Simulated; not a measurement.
Computed results, one entry a study.

```
! title: EuAsPt: parallel and opposed starts
! method: PBEsol with U = 6 eV on Eu f; plane-wave spin-polarised DFT, collinear, default PAW files, self-consistent single point (and 1 further level or step)
! program: unnamed code
! settings of one run: cutoff 420 eV, 12×12×12 k-mesh, Fermi-Dirac occupations, smearing width 0.1 eV, search for lower states off, start orbitals atoms
! cost: 6 runs, 21 min in all on 4 threads of Arm Neoverse N1, shared host (the runs of this entry)
! notes: The run is spin-polarised, with a total moment of 13.97 μB a cell. The program’s warnings: filled band counts differ across k points. Functional: PBEsol with U = 6 eV on Eu f. The cell is a computed entry of a database, at its computed volume; whether it is the phase that this substance takes at low temperature was not checked, so the results belong to this structure alone. The program’s own search for lower states was off in the run that this rests on. The 4f shell is half filled, so it carries no orbital moment to first order.
! lowest state found: ferromagnetic (initial ferro ++)
! largest site moment in that state: 6.89 μB
! net moment a cell in that state: 14.0 μB
! next state: antiferromagnetic, 0.151 meV a magnetic atom higher
CELL_PARAMETERS angstrom
-2.11581 2.11581 7.47321
2.11581 -2.11581 7.47321
2.11581 2.11581 -7.47321
ATOMIC_POSITIONS crystal
Eu 0.74954 0.74954 0.00000
Eu 0.49954 0.99954 0.50000
As 0.33151 0.33151 0.00000
As 0.08151 0.58151 0.50000
Pt 0.91603 0.41603 0.50000
Pt 0.16603 0.16603 0.00000
```

[Logs and program files are shortened in this print: banners, set-up blocks, solver, clock and traceback lines can be left out without a mark of their own.]

[Logs are printed without paths, hosts, clocks, repeated set-up lines and the standing remarks that a program may print on its own settings, such as how far it seeks lower states.]

[Hosts, paths, dates, database ids (printed as entryN), source tags and the programs' standing remarks are cut or masked in the printed files.]

[Where a cell is said to come from a database of computed structures, the database is the Materials Project.]
